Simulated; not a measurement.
# PbS (Galena, Fm-3m): stress along the axis against strain, fitted and tested on a withheld row

The database entry behind the starting cell differs from later determinations by our own check (about 0.1 % short), so it need not match the best structure at ambient conditions.

System: PbS (Galena, Fm-3m), 1 S and 1 Pb in the cell. From the study “PbS (Galena, Fm-3m): modes against uniaxial strain along [001]”.

Method: DFT LDA, scalar-relativistic, plane waves, PAW; PAW set soft_1. Settings shared by all rows: cutoff 420 eV, Gaussian occupations, smearing width 0.01 eV. Spin-orbit coupling is left out, which can matter for the heavy elements here. The PAW files were made for PBE; the program adapts parts of them to the functional of the run, but their partial waves stay those of PBE, an approximation that was not tested in this session. Only the zone centre was solved, so an instability at another wavevector cannot show here.

Stress is positive in compression; energies are extrapolated to zero smearing, and E0 is that at rest; imaginary frequencies occur in the series; the edges not held and the atoms are relaxed in each cell; all runs use 12×12×12 k points and Gaussian smearing of 0.01 eV.

The table, with one value held back:

| strain (%) | stress along the axis (GPa) |
| --- | --- |
| -4 | 8.09 |
| -3 | 5.69 |
| -2 | 3.56 |
| -1 | 1.70 |
| 0 | 0.00 |
| 1 | -1.50 |
| 2 | -2.82 |
| 3 | ? |
| 4 | -4.96 |

Q: Fit the rows given and predict the stress along the axis at strain = 3 %.

**Law.** Hooke's law makes the stress proportional to the strain at first, and higher-order elasticity bends the line, so a cubic is fitted; stress is positive in compression. In symbols, σ = c0 + c1 x + c2 x² + c3 x³, x in %, with stress along the axis in GPa.

**Fit.** Least squares on 8 rows gives c0 = -0.0078811, c1 = -1.5844, c2 = 0.097884 and c3 = -0.0028828.

| strain (%) | computed | fit | computed − fit |
| --- | --- | --- | --- |
| -4 | 8.09 | 8.080 | 0.010 |
| -3 | 5.69 | 5.704 | -0.014 |
| -2 | 3.56 | 3.576 | -0.016 |
| -1 | 1.70 | 1.677 | 0.023 |
| 0 | 0.00 | -0.008 | 0.008 |
| 1 | -1.50 | -1.497 | -0.003 |
| 2 | -2.82 | -2.808 | -0.012 |
| 4 | -4.96 | -4.964 | 0.004 |

The slope at zero strain gives a Young’s modulus of −100 c1 = 158 GPa along [001].

**Prediction.** At strain = 3 % the law predicts -3.958 GPa. The computed value is -3.97 GPa, 0.012 below the prediction (0.3 % of it). The row lies between fitted rows, so this is an interpolation. The miss is about equal to the rms residual of the fit, 0.013.

Measured cost of this study's runs, whether or not they are used above (LDA, PbS, 2 atoms, cutoff 420 eV), all on 4 threads of Intel Xeon Platinum 8488C (Sapphire Rapids), shared host:

| run | k-mesh | runs | wall time |
| --- | --- | --- | --- |
| cell relaxation | 10×10×10 | 1 | 2.4 s |
| cell relaxation | 12×12×12 | 9 | 1.4 to 6.5 s each |
| DFPT phonons | 12×12×12 | 9 | 5.3 to 16 s each |

[Hosts, paths, dates, database ids (printed as entryN), source tags and the programs' standing remarks are cut or masked in the printed files.]
